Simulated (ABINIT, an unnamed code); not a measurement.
## MgTe (F-43m): G0W0 with ABINIT, start to end

Aim: the G0W0 gap of MgTe (F-43m) on LDA, step by step.

Program: ABINIT 10.8.3. Level of theory: LDA and many-body steps on it, plane waves. Results are calculated unless marked as measured.

## (1) The structure

It takes space group F-43m (No. 216, cubic). Conventional cell: a = 6.464 Å, b = 6.464 Å, c = 6.464 Å, α = 90.00°, β = 90.00°, γ = 90.00°. Mg has 4 Te at 2.80 Å nearest. Te has 4 Mg at 2.80 Å nearest. Farther neighbours and most contacts between anions are not listed.

Coordinates:

```cif
data_structure
_symmetry_space_group_name_H-M 'P 1'
_symmetry_Int_Tables_number 1
_cell_length_a 4.5707
_cell_length_b 4.5707
_cell_length_c 4.5707
_cell_angle_alpha 60.000
_cell_angle_beta 60.000
_cell_angle_gamma 60.000
_cell_volume 67.52
loop_
_atom_site_label
_atom_site_type_symbol
_atom_site_fract_x
_atom_site_fract_y
_atom_site_fract_z
_atom_site_occupancy
Mg1 Mg 0.00000 0.00000 0.00000 1
Te2 Te 0.75000 0.75000 0.75000 1
```

The cell and positions are those that the Materials Project relaxed with its own functionals (PBE, PBE+U or r2SCAN), kept fixed. Spin-orbit coupling is left out unless a step names it.

## (2) Ground state

This step: ABINIT 10.8.3; DFT, LDA, plane waves, norm-conserving pseudopotentials.

The ground-state density comes first.

Contents of run.abi:

```
acell 3*1.0 Angstrom
rprim 
  0.000000000000 3.231998823900 3.231998823900
  3.231998823900 0.000000000000 3.231998823900
  3.231998823900 3.231998823900 0.000000000000
ntypat 2
znucl 12 52
natom 2
typat 1 2
xred 
  0.000000000000 0.000000000000 0.000000000000
  0.750000000000 0.750000000000 0.750000000000
pp_dirpath "pseudos"
pseudos "Mg.upf, Te.upf"
ecut 38
ngkpt 6 6 6
nshiftk 1
shiftk 0 0 0
kptopt 1
chksymbreak 0
nband 18
occopt 1
tolvrs 1e-10
nstep 60
prtwf 0
optforces 0
optstress 0
indata_prefix "in"
outdata_prefix "out"
tmpdata_prefix "tmp"
```

Run with:

```bash
$ OMP_NUM_THREADS=1 mpirun -n 4 abinit run.abi > log
```

Numbers of over 12 decimals in the logs are rounded to 6 here.

Output:

```text
.Version 10.8.3 of ABINIT. v10.8.2 released Aug 2026.

 Symmetries : space group F-4 3 m (#216); Bravais cF (face-center cubic)
================================================================================
 Values of the parameters that define the memory need of the present run
     intxc =       0    ionmov =       0      iscf =       7    lmnmax =       6
     lnmax =       6     mgfft =      48  mpssoang =       3    mqgrid =    3001
     natom =       2  nloc_mem =       1    nspden =       1   nspinor =       1
    nsppol =       1      nsym =      24    n1xccc =    2501    ntypat =       2
    occopt =       1   xclevel =       1
-    mband =          18        mffmem =           1         mkmem =           4
       mpw =        5118          nfft =      110592          nkpt =          16
================================================================================
  Rough estimation (10% accuracy) of disk space for files :
================================================================================

--------------------------------------------------------------------------------
------------- Echo of variables that govern the present computation ------------
--------------------------------------------------------------------------------
 -outvars: echo values of preprocessed input variables --------
            acell      1.8897261259E+00  1.8897261259E+00  1.8897261259E+00 Bohr

      chksymbreak           0
             ecut      3.80000000E+01 Hartree
-          fftalg         312

              ixc       -1012
              kpt      0.00000000E+00  0.00000000E+00  0.00000000E+00
                       1.66666667E-01  0.00000000E+00  0.00000000E+00
                       3.33333333E-01  0.00000000E+00  0.00000000E+00
                       5.00000000E-01  0.00000000E+00  0.00000000E+00
                       1.66666667E-01  1.66666667E-01  0.00000000E+00
                       3.33333333E-01  1.66666667E-01  0.00000000E+00
                       5.00000000E-01  1.66666667E-01  0.00000000E+00
                      -3.33333333E-01  1.66666667E-01  0.00000000E+00
                      -1.66666667E-01  1.66666667E-01  0.00000000E+00
   [... 5 further rows ...]
                      -3.33333333E-01  3.33333333E-01  1.66666667E-01
                      -3.33333333E-01  5.00000000E-01  1.66666667E-01
         kptrlatt        6    0    0      0    6    0      0    0    6
          kptrlen      5.18246419E+01
P           mkmem           4
            natom           2
            nband          18
            ngfft          48      48      48
             nkpt          16
            nstep          60
             nsym          24
           ntypat           2
              occ      2.000000  2.000000  2.000000  2.000000  2.000000  2.000000
                       2.000000  2.000000  2.000000  2.000000  2.000000  2.000000
                       2.000000  0.000000  0.000000  0.000000  0.000000  0.000000
        optforces           0
        optstress           0
            prtwf           0
            rprim      0.0000000000E+00  3.2319988239E+00  3.2319988239E+00
[...]
spgroup         216

           tolvrs      1.00000000E-10

             xred      0.0000000000E+00  0.0000000000E+00  0.0000000000E+00
[...]
znucl       12.00000   52.00000

================================================================================

 chkinp: Checking input parameters for consistency.

================================================================================
== DATASET  1 ==================================================================
-   mpi_nproc: 4, omp_nthreads: 1 (-1 if OMP is not activated)

--- !DatasetInfo
iteration_state: {dtset: 1, }
dimensions: {natom: 2, nkpt: 16, mband: 18, nsppol: 1, nspinor: 1, nspden: 1, mpw: 5118, }
cutoff_energies: {ecut:  38.0, pawecutdg:  -1.0, }
electrons: {nelect:   2.60000000E+01, charge:   0.00000000E+00, occopt:   1.00000000E+00, tsmear:   1.00000000E-02, }

 Real(R)+Recip(G) space primitive vectors, cartesian coordinates (Bohr,Bohr^-1):
 R(1)=  0.0000000  6.1075926  6.1075926  G(1)= -0.0818653  0.0818653  0.0818653
 R(2)=  6.1075926  0.0000000  6.1075926  G(2)=  0.0818653 -0.0818653  0.0818653
 R(3)=  6.1075926  6.1075926  0.0000000  G(3)=  0.0818653  0.0818653 -0.0818653
 Unit cell volume ucvol=  4.5565924E+02 bohr^3
 Angles (23,13,12)=  6.00000000E+01  6.00000000E+01  6.00000000E+01 degrees

 getcut: wavevector=  0.0000  0.0000  0.0000  ngfft=  48  48  48
         ecut(hartree)=     38.000   => boxcut(ratio)=   2.00262

--- Pseudopotential description ------------------------------------------------
- Mg Generated using ONCVPSP code by D. R. Hamann
- 12.00000  10.00000  180309                  znucl, zion, pspdat
12 -1012 1 -1 1510                            pspcod,pspxc,lmax,lloc,mmax
     nproj     2     2     0
  pspatm : epsatm=    9.23542517
         --- l  ekb(1:nproj) -->
[...]
pspatm: atomic psp has been read  and splines computed

- Te Generated using ONCVPSP code by D. R. Hamann
- 52.00000  16.00000  180309                  znucl, zion, pspdat
12 -1012 2 -1 1278                            pspcod,pspxc,lmax,lloc,mmax
     nproj     2     2     2
  pspatm : epsatm=   36.15519577
         --- l  ekb(1:nproj) -->
[...]
2   -5.964186   -1.845108
 pspatm: atomic psp has been read  and splines computed

   1.18015614E+03                                ecore*ucvol(ha*bohr**3)
--------------------------------------------------------------------------------

_setup2: Arith. and geom. avg. npw (full set) are    5100.931    5100.912

================================================================================

--- !BeginCycle
iteration_state: {dtset: 1, }
solver: {iscf: 7, nstep: 60, nline: 4, wfoptalg: 0, }
tolerances: {tolvrs: 1.00E-10, }

     iter   Etot(hartree)      deltaE(h)  residm     vres2
 ETOT  1  -163.88918122374    -1.639E+02 4.390E-01 8.211E+01
 ETOT  2  -163.97242146226    -8.324E-02 3.744E-03 3.518E+00
 ETOT  3  -163.97307465662    -6.532E-04 2.283E-04 1.020E-01
 ETOT  4  -163.97308634972    -1.169E-05 6.878E-05 1.506E-02
 ETOT  5  -163.97308698621    -6.365E-07 3.089E-04 1.290E-03
 ETOT  6  -163.97308707412    -8.790E-08 7.017E-05 8.382E-05
 ETOT  7  -163.97308708236    -8.240E-09 2.322E-04 1.830E-06
 ETOT  8  -163.97308708249    -1.284E-10 4.377E-05 3.833E-08
 ETOT  9  -163.97308708250    -1.509E-11 1.180E-04 7.068E-10
 ETOT 10  -163.97308708249     1.040E-11 2.521E-05 2.132E-11

 At SCF step   10       vres2   =  2.13E-11 < tolvrs=  1.00E-10 =>converged.

--- !ResultsGS
iteration_state: {dtset: 1, }
comment   : Summary of ground state results
lattice_vectors:
- [  0.0000000,   6.1075926,   6.1075926, ]
- [  6.1075926,   0.0000000,   6.1075926, ]
- [  6.1075926,   6.1075926,   0.0000000, ]
lattice_lengths: [   8.63744,    8.63744,    8.63744, ]
lattice_angles: [ 60.000,  60.000,  60.000, ] # degrees, (23, 13, 12)
lattice_volume:   4.5565924E+02
convergence: {deltae:  1.040E-11, res2:  2.132E-11, residm:  2.521E-05, diffor:  0.000E+00, }
etotal    :  -1.63973087E+02
entropy   :   0.00000000E+00
fermie    :   5.39146379E-02
cartesian_stress_tensor: null
pressure_GPa: null
xred      :
- [  0.0000E+00,   0.0000E+00,   0.0000E+00, Mg]
- [  7.5000E-01,   7.5000E-01,   7.5000E-01, Te]
cartesian_forces: null
force_length_stats: {min: null, max: null, mean: null, }

 Integrated electronic density in atomic spheres:
 ------------------------------------------------
 Atom  Sphere_radius  Integrated_density
    1        2.00000          8.28768116
    2        2.00000         12.01261565
================================================================================

 ----iterations are completed or convergence reached----

 Mean square residual over all n,k,spin=   15.918E-08; max=  25.210E-06
 reduced coordinates (array xred) for    2 atoms
       0.000000000000      0.000000000000      0.000000000000
       0.750000000000      0.750000000000      0.750000000000
 rms dE/dt=  0.0000E+00; max dE/dt=  0.0000E+00; dE/dt below (all hartree)
    1       0.000000000000      0.000000000000      0.000000000000
    2       0.000000000000      0.000000000000      0.000000000000

 cartesian coordinates (angstrom) at end:
    1      0.000000     0.000000     0.000000
    2      4.847998     4.847998     4.847998
 length scales=  1.889726125908  1.889726125908  1.889726125908 bohr
              =  1.000000000000  1.000000000000  1.000000000000 angstroms
 prteigrs : about to open file out_EIG
 Fermi (or HOMO) energy (hartree) =   0.05391   Average Vxc (hartree)=  -0.31486
 Eigenvalues (hartree) for nkpt=  16  k points:
 kpt#   1, nband= 18, wtk=  0.00463, kpt=  0.0000  0.0000  0.0000 (reduced coord)
  -2.68154   -1.48419   -1.48419   -1.48419   -1.23472   -1.23472   -1.23472   -1.23443
  -1.23443   -0.32392    0.05391    0.05391    0.05391    0.13392    0.25276    0.25276
   0.25276    0.36833
 prteigrs : prtvol=0 or 1, do not print more k-points.

--- !EnergyTerms
iteration_state     : {dtset: 1, }
comment             : Components of total free energy in Hartree
kinetic             :  9.04861160162856E+01
hartree             :  5.52057654280193E+01
xc                  : -3.19522371831585E+01
Ewald energy        : -7.73148492137992E+01
psp_core            :  2.58999718475455E+00
local_psp           : -1.56027942913924E+02
non_local_psp       : -4.69599364006689E+01
total_energy        : -1.63973087082492E+02
total_energy_eV     : -4.46193500654755E+03
band_energy         : -2.72298928051463E+01

== END DATASET(S) ==============================================================
================================================================================

 -outvars: echo values of variables after computation  --------
           etotal     -1.6397308708E+02
            nband          18
             nkpt          16
          spgroup         216
 [... the other variables as echoed above ...]

 Calculation completed.
```

The job ended after 10 s (4 MPI ranks of Arm Neoverse V2, shared host; peak memory 0.36 GiB; 41 s of CPU time).

This step gave:

| Item | Value |
| --- | --- |
| total energy | -4461.9350 eV |
| gap | 2.177 eV |
| k of the valence top | 0, 0, 0 |
| k of the conduction bottom | 0, 0, 0 |
| least direct gap | 2.177 eV |

The gap is direct, at Γ.

[end of part 1 of 3]

[Paths, hosts, dates, memory and timing lines, banners, echoed tables and standing remarks are left out of the program output.]

[Logs are printed without paths, hosts, clocks, repeated set-up lines and the standing remarks that a program may print on its own settings, such as how far it seeks lower states.]

[Runs of the session that timed out or met a known fault of the program may be left out.]

[Hosts, paths, dates, database ids (printed as entryN), source tags and the programs' standing remarks are cut or masked in the printed files.]

[G0W0 gaps are taken among the corrected bands and points alone; a level outside them can change the order at an edge.]

[Where the unnamed code stands beside ABINIT at settings called matched, ABINIT's density can come from a denser mesh and the files from another edition; pairs whose starting gaps differed by over 0.03 eV were left out, so agreement reads better than it is.]
